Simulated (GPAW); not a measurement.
# Monolayer MgCl2: surface electronic structure, part 3 of 4

How far below the vacuum do the levels of monolayer MgCl2 lie, and where along the normal do they sit?

GPAW 26.7.0; DFT, PBEsol, PAW datasets of GPAW, plane waves, scalar-relativistic.

So far. Step 2 (The crystal that the slab is cut from): At this level the gap is 4.78 eV on the k-mesh of the self-consistent run, which can miss the band edges.

## (4) Bands by layer

The main run: bands along the zone's path, the DOS and the planar potential.

File run.py:

```python
import json
import numpy as np
from ase import Atoms
from ase.parallel import paropen
from gpaw import GPAW, PW, FermiDirac, Mixer, MixerDif, setup_paths

setup_paths.insert(0, '.')
atoms = Atoms(['Cl', 'Mg', 'Cl'],
              cell=[[3.933483, 0.0, 0.0], [0.0, 3.933483, 0.0], [0.0, 0.0, 17.661943]],
              scaled_positions=[[-0.0, 0.5, 0.574174], [0.5, 0.5, 0.5], [0.5, -0.0, 0.425826]],
              pbc=(True, True, True))
params = dict(mode=PW(420),
              xc='PBEsol',
              kpts={'size': (8, 8, 1), 'gamma': True},
              occupations=FermiDirac(0.02),
              nbands=-8,
              maxiter=200,
              txt='gs.txt',
              mixer=Mixer(0.05, 8, 80))
atoms.calc = calc = GPAW(**params)
atoms.get_potential_energy()
ef = calc.get_fermi_level()
nk, ns = len(calc.get_ibz_k_points()), calc.get_number_of_spins()
out = dict(free=atoms.get_potential_energy(force_consistent=True), ef=ef, nel=calc.get_number_of_electrons(), cell=atoms.cell[:], frac=atoms.get_scaled_positions(wrap=False),
           eig=[[calc.get_eigenvalues(k, s) for k in range(nk)] for s in range(ns)], forces=atoms.get_forces(apply_constraint=False))
out['v'] = calc.get_electrostatic_potential().mean(axis=(0, 1))
out['site_potential'] = calc.get_atomic_electrostatic_potentials()
dos = calc.dos(shift_fermi_level=False)
e = ef + np.arange(-30, 12, 0.05)
out['e'], out['dos'] = e - ef, dos.raw_dos(e, width=0.12)
kpts = [[0.5, 0.5, 0.0], [0.475, 0.475, 0.0], [0.45, 0.45, 0.0], [0.425, 0.425, 0.0], ..., [0.5, 0.464286, 0.0]]  # list cut here
bands = calc.fixed_density(kpts=kpts, symmetry='off', txt='bands.txt', convergence={'bands': -2})
out['band_e'] = [[bands.get_eigenvalues(k, s) for k in range(len(kpts))] for s in range(ns)]
bands.write('bands.gpw', mode='all')
with paropen('out.json', 'w') as f:
    json.dump(out, f, default=lambda a: a.tolist())
```

Run with:

```console
$ gpaw-setup -f PBEsol Cl > setup.log
$ gpaw-setup -f PBEsol Mg > setup.log
$ OMP_NUM_THREADS=1 mpirun -n 4 gpaw python run.py > run.log
```

The program printed:

```text
__  _  _
 | _ |_)|_||  |
 |__||  | ||/\| - 26.7.0

units:  Angstrom and eV
cores:  4
OpenMP: True

Versions:

Paths:

Git-hashes:

OMP_NUM_THREADS: 1

Environment variables:
  GPAW_CPUPY:          False
  GPAW_DEBUG:          False
  GPAW_MPI_BACKEND:    cgpaw
  GPAW_MPI_OPTIONS:    None
  GPAW_NO_C_EXTENSION: False
  GPAW_NO_GPU_MPI:     False
  GPAW_TRACE:          False
  GPAW_USE_GPUS:       False

Input parameters:
  mode=PW(ecut=420.0),
  kpts=MonkhorstPack(size=(8, 8, 1), gamma=True),
  maxiter=200,
  mixer=Pulay(name='pulay', nmaxold=8, beta=0.05, weight=80, sigma=0.015, g_ss=None),
  nbands=-8,
  occupations=Occupations(name='fermi-dirac', width=0.02, fixmagmom=False),
  xc=XC(name='PBEsol')

Diagonalizing LCAO Hamiltonian
Converting LCAO to pw mode
   .---------.
  /|         |
 * |         |
 | |         |
 | |         |
 | |         |
 | |         |
 | |         |
 | |         |
 | |         |
 |Cl         |
 | |         |
 | |   Mg    |
 | |         |
 | |         |
 | |  Cl     |
 | |         |
 | |         |
 | |         |
 | |         |
 | |         |
 | |         |
 | .---------.
 |/         /
 *---------*

Atoms  # Å, Bohr magnetons
|   | symbol |        x |        y |         z |    initial magnetic moments |
|---|--------|----------|----------|-----------|-----------------------------|
| 0 |     Cl | 0.000000 | 1.966741 | 10.141028 | ( 0.0000,  0.0000,  0.0000) |
| 1 |     Mg | 1.966741 | 1.966741 |  8.830972 | ( 0.0000,  0.0000,  0.0000) |
| 2 |     Cl | 1.966741 | 0.000000 |  7.520915 | ( 0.0000,  0.0000,  0.0000) |

Unit cell  # Å
| periodic |        x |        y |         z |   lengths |    angles |
|----------|----------|----------|-----------|-----------|-----------|
|      yes | 3.933483 | 0.000000 |  0.000000 |  3.933483 | 90.000000 |
|      yes | 0.000000 | 3.933483 |  0.000000 |  3.933483 | 90.000000 |
|      yes | 0.000000 | 0.000000 | 17.661943 | 17.661943 | 90.000000 |

Number of symmetries: 8
Symmetry operations  # r_c * U_cc + t_c -> r_c
|   | kind |            matrix            |
|---|------|------------------------------|
| 0 |  E   |  1, 0, 0,  0, 1, 0,  0, 0, 1 |
| 1 |  σ   |  1, 0, 0,  0,-1, 0,  0, 0, 1 |
| 2 |  C2  |  0, 1, 0,  1, 0, 0,  0, 0,-1 |
| 3 |  S4  |  0, 1, 0, -1, 0, 0,  0, 0,-1 |
| 4 |  S4  |  0,-1, 0,  1, 0, 0,  0, 0,-1 |
| 5 |  C2  |  0,-1, 0, -1, 0, 0,  0, 0,-1 |
| 6 |  σ   | -1, 0, 0,  0, 1, 0,  0, 0, 1 |
| 7 |  C2  | -1, 0, 0,  0,-1, 0,  0, 0, 1 |

BZ-sampling:
  Number of BZ points: 64
  Number of IBZ points: 15

  Monkhorst-Pack size: [8, 8, 1]
  Monkhorst-Pack shift: [0.0625, 0.0625, 0.0]

K-points  # in reciprocal-cell coordinates
|     |                                coordinates |     weight |
|-----|--------------------------------------------|------------|
|   0 | (  0.00000000,   0.00000000,   0.00000000) | 0.01562500 |
|   1 | (  0.12500000,   0.00000000,   0.00000000) | 0.06250000 |
|   2 | (  0.12500000,   0.12500000,   0.00000000) | 0.06250000 |
|   3 | (  0.25000000,   0.00000000,   0.00000000) | 0.06250000 |
|   4 | (  0.25000000,   0.12500000,   0.00000000) | 0.12500000 |
|   5 | (  0.25000000,   0.25000000,   0.00000000) | 0.06250000 |
|   6 | (  0.37500000,   0.00000000,   0.00000000) | 0.06250000 |
|   7 | (  0.37500000,   0.12500000,   0.00000000) | 0.12500000 |
|   8 | (  0.37500000,   0.25000000,   0.00000000) | 0.12500000 |
|   9 | (  0.37500000,   0.37500000,   0.00000000) | 0.06250000 |
| ... |                                            |            |
|  14 | (  0.50000000,   0.50000000,   0.00000000) | 0.01562500 |

Plane wave coefficients: 5379
Cutoff: 420.0 eV

Spin-components: 1 (collinear spins)
Bands:           20
Projectors:      15
Spin-degeneracy: 2
Datatype:        complex128

  Storage: CPU
  Wave functions: 25_819_200 bytes (6_454_800 per core)
  Projectors: 28_401_120 bytes (7_100_280 per core)

Parallelization:
  kpt:    4
  domain: 1
  band:   1

Density:
  Valence electrons: 24.0
  Components: 1
  Grid points: [20 20 84]
  Charge: 0.0  # |e|

Potential:
  Grid points: [20 20 84]

species:
  Cl:
    name:    Chlorine
    Z:       17.0
    valence: 7
    core:    10
    charge:  0.0  # [|e|]
    compensation charges:
      type: gauss
      rc: 0.25  # [Å]
      lmax: 2
    cutoffs:
      filter: 1.40  # [Å]
      core: 1.49  # [Å]
    projectors
    | kind |    occ | energy [eV] | rcut [Å] |
    |------|--------|-------------|----------|
    |   3s |  2.000 |     -20.615 |    0.794 |
    |   3p |  5.000 |      -8.561 |    0.794 |
    |    s |        |       6.597 |    0.794 |
    |    p |        |      18.651 |    0.794 |
    |    d |        |       0.000 |    0.794 |

    Using partial waves for Cl as LCAO basis

  Mg:
    name:    Magnesium
    Z:       12.0
    valence: 10
    core:    2
    charge:  0.0  # [|e|]
    compensation charges:
      type: gauss
      rc: 0.33  # [Å]
      lmax: 2
    cutoffs:
      filter: 1.86  # [Å]
      core: 0.54  # [Å]
    projectors
    | kind |    occ | energy [eV] | rcut [Å] |
    |------|--------|-------------|----------|
    |   2s |  2.000 |     -79.588 |    1.090 |
    |   3s |  2.000 |      -4.679 |    1.090 |
    |   2p |  6.000 |     -46.550 |    1.085 |
    |   3p |  0.000 |      -1.306 |    1.085 |
    |    d |        |       0.000 |    1.037 |

    Using partial waves for Mg as LCAO basis

Reference energy: -30509.893710  # eV

eigensolver:
  PPCG
  Converge bands: occupied
  niter=2

density mixing:
  Pulay-Mixer
  Linear mixing parameters: 0.05
  Old densities: 8
  Fourier metric: weight=80, sigma=0.015

occupation numbers:
  Fermi-Dirac:
    width: 0.0200  # eV

poisson solver:
  ecut: 3360.0  # eV

xc functional:
  name: PBEsol with 2 nearest neighbor stencil

Initialization done in: 1.911 s

convergence criteria:
- Maximum [total energy] change in last 3 cyles: 0.0005 eV / valence electron
- Maximum integral of absolute [dens]ity change: 0.0001 electrons / valence electron
- Maximum integral of absolute [eigenst]ate change: 4e-08 eV^2 / valence electron
maximum number of iterations: 200

SCF iterations
|iter     |     time |      energy | eigst |  dens |
|---------|----------|-------------|-------|-------|
|iter:   1|       0s |  -11.230242 | -0.26 |       |
|iter:   2|       0s |  -11.172390 | -1.36 | -1.21 |
|iter:   3|       1s |  -10.900891 | -1.38 | -1.25 |
|iter:   4|       1s |  -10.893407 | -1.94 | -1.55 |
|iter:   5|       2s |  -10.906021 | -2.26 | -1.65 |
|iter:   6|       2s |  -10.903452 | -2.80 | -2.24 |
|iter:   7|       2s |  -10.901458c| -3.25 | -2.38 |
|iter:   8|       3s |  -10.901395c| -4.19 | -2.96 |
|iter:   9|       3s |  -10.901416c| -4.60 | -2.98 |
|iter:  10|       4s |  -10.901358c| -4.85 | -3.22 |
|iter:  11|       4s |  -10.901371c| -5.30 | -3.75 |
|iter:  12|       5s |  -10.901361c| -5.35 | -3.57 |
|iter:  13|       5s |  -10.901361c| -6.22 | -4.78c|
|iter:  14|       5s |  -10.901361c| -6.64 | -4.83c|
|iter:  15|       6s |  -10.901361c| -6.92 | -5.06c|
|iter:  16|       6s |  -10.901361c| -7.31 | -5.41c|
|iter:  17|       7s |  -10.901361c| -7.52c| -5.55c|

Converged in 17 steps
SCF loop duration: 7.063 s (0.415 s/step)
Energy contributions relative to reference atoms: (reference = -30509.893710)

Energy contributions:
  Kinetic:           9.022447
  Coulomb:          -8.940793
  Zero:             -0.047976
  External:          0.000000
  Xc:              -10.935039
  Entropy:          -0.000000
  Spinorbit:         0.000000
  ----------------------------
  Free energy:     -10.901361
  Extrapolated:    -10.901361

dipole moment: (-14.731414, -14.731414, 0.000021)  # |e|*Ang

Fermi level: -3.479
Eigenvalues  # (at kpt = [0.000, 0.000, 0.000])
| band index |      eig [eV] | occ [0-2] |
|------------|---------------|-----------|
|          0 |       -79.025 |     2.000 |
|        ... |               |           |
|          4 |       -18.846 |     2.000 |
|          5 |       -18.464 |     2.000 |
|          6 |        -7.659 |     2.000 |
|          7 |        -7.164 |     2.000 |
|          8 |        -7.164 |     2.000 |
|          9 |        -6.507 |     2.000 |
|         10 |        -5.950 |     2.000 |
|         11 |        -5.950 |     2.000 |
|         12 |        -0.603 |     0.000 |
|         13 |         0.547 |     0.000 |
|         14 |         1.917 |     0.000 |
|         15 |         1.996 |     0.000 |
|         16 |         2.746 |     0.000 |
|         17 |         3.355 |     0.000 |
|         18 |         3.926 |     0.000 |
|         19 |         4.995 |     0.000 |

Gap: 5.269 eV
Transition (v -> c):
  (s=0, k=10, n=11, [0.50, 0.00, 0.00]) -> (s=0, k=0, n=12, [0.00, 0.00, 0.00])
Direct/indirect transitions are different
Direct gap: 5.347 eV
Transition at: (s=0, k=0, n=11, [0.00, 0.00, 0.00])

Forces  # eV/Ang
|       x |       y |        z |
|---------|---------|----------|
| 0.00000 | 0.00000 |  0.00380 |  # Cl   0
| 0.00000 | 0.00000 |  0.00000 |  # Mg   1
| 0.00000 | 0.00000 | -0.00380 |  # Cl   2

Force computation time: 0.067  # s
```

Run time: 32 s. Hardware: 4 MPI ranks of Intel Xeon Platinum 8488C (Sapphire Rapids), shared host.

Numbers from this step:

```
Fermi energy                     : -3.479 eV
ionisation potential, upper face : 8.049 eV
ionisation potential, lower face : 8.049 eV
```

A(k,E), total over k along the path and E. Zero: valence-band maximum.

Ten even steps from '_' (0.0 eV⁻¹) to '@' (4.3 eV⁻¹), each cell a mean:
```
****::______::::..----______::--::__..--==----________::****
______________..::__..------..__::--::______________________
__________________----______----..__________________________
______________________--==--..______________________________
____________________________________________________________
____________________________________________________________
____________________________________________________________
____________________________________________________________
____________________________________________________________
____________________________________________________________
____________________________________________________________
____________________________________________________________
______....::------==**********++++============--::....______
========****##**####++++++++++****++++++++++++****##++++++==
@@@@@@%%**==--------==++++++++++====++++++++++==::--**@@@@@@
========++++++****%%##++==++****==----========++****++++====
________..----==::..__________::----::______________________
==------::__________________________..--========--====----==
____________________________________________________________
____________________________________________________________
____________________________________________________________
____________________________________________________________
```
Columns: k along the path (Å⁻¹) from 0 to 2.73; rows upwards: E (eV) from -5.31 to 7.11.

A(k,E), top over k along the path and E. Zero: valence-band maximum.

Ten even steps from '_' (0.00 eV⁻¹) to '@' (1.27 eV⁻¹), each cell a mean:
```
++++::______::::::==--______--++--____........________..++++
______________..::__..------::__....________________________
__________________::--______::::____________________________
______________________------________________________________
____________________________________________________________
____________________________________________________________
____________________________________________________________
____________________________________________________________
____________________________________________________________
____________________________________________________________
____________________________________________________________
____________________________________________________________
______..::::======++####**####%%@@@@@@@@@@@@%%##++::..______
==++++++****####%%##++==========----==========**##@@%%**++==
@@@@@@##**==----::--==++++++--..........______....::++@@@@%%
++++====++**++****%%**====++##%%==--------::--::------====++
________..----==::..__________--++++--______________________
==------::__________________________::++########****++----==
____________________________________________________________
____________________________________________________________
____________________________________________________________
____________________________________________________________
```
Columns: k along the path (Å⁻¹) from 0 to 2.73; rows upwards: E (eV) from -5.31 to 7.11.

A(k,E), middle over k along the path and E. Zero: valence-band maximum.

Values in eV⁻¹, 12 rows by 16 columns, each cell a mean:
```
0.40 0.12 0.02 0.15 0.19 0.15 0.13 0.15 0.15 0.23 0.26 0.26 0.08 0.01 0.10 0.40
0.01 0.00 0.00 0.00 0.07 0.22 0.22 0.22 0.18 0.02 0.01 0.00 0.00 0.00 0.00 0.01
0.00 0.00 0.00 0.00 0.00 0.01 0.01 0.01 0.00 0.00 0.00 0.00 0.00 0.00 0.00 0.00
0.00 0.00 0.00 0.00 0.00 0.00 0.00 0.00 0.00 0.00 0.00 0.00 0.00 0.00 0.00 0.00
0.00 0.00 0.00 0.00 0.00 0.00 0.00 0.00 0.00 0.00 0.00 0.00 0.00 0.00 0.00 0.00
0.00 0.00 0.00 0.00 0.00 0.00 0.00 0.00 0.00 0.00 0.00 0.00 0.00 0.00 0.00 0.00
0.01 0.01 0.03 0.07 0.07 0.09 0.11 0.11 0.10 0.11 0.11 0.10 0.07 0.03 0.01 0.01
0.63 0.59 0.48 0.40 0.36 0.36 0.37 0.37 0.36 0.39 0.44 0.43 0.42 0.48 0.60 0.63
0.23 0.26 0.34 0.47 0.59 0.56 0.47 0.52 0.56 0.31 0.30 0.28 0.34 0.33 0.30 0.23
0.21 0.18 0.19 0.13 0.02 0.01 0.01 0.01 0.04 0.16 0.19 0.21 0.21 0.20 0.18 0.21
0.01 0.01 0.00 0.00 0.00 0.00 0.00 0.00 0.00 0.00 0.01 0.01 0.01 0.01 0.01 0.01
0.00 0.00 0.00 0.00 0.00 0.00 0.00 0.00 0.00 0.00 0.00 0.00 0.00 0.00 0.00 0.00
```
Columns: k along the path (Å⁻¹) from 0 to 2.73; rows upwards: E (eV) from -5.31 to 7.11.

(Continued in part 4 of 4.)

[Logs are printed without paths, hosts, clocks, repeated set-up lines and the standing remarks that a program may print on its own settings, such as how far it seeks lower states.]

[Hosts, paths, dates, database ids (printed as entryN), source tags and the programs' standing remarks are cut or masked in the printed files.]

[Maps of the electrostatic potential energy from the unnamed code leave out the sawtooth potential of an applied field or a dipole correction, so their vacuum need not be flat; work functions include it.]
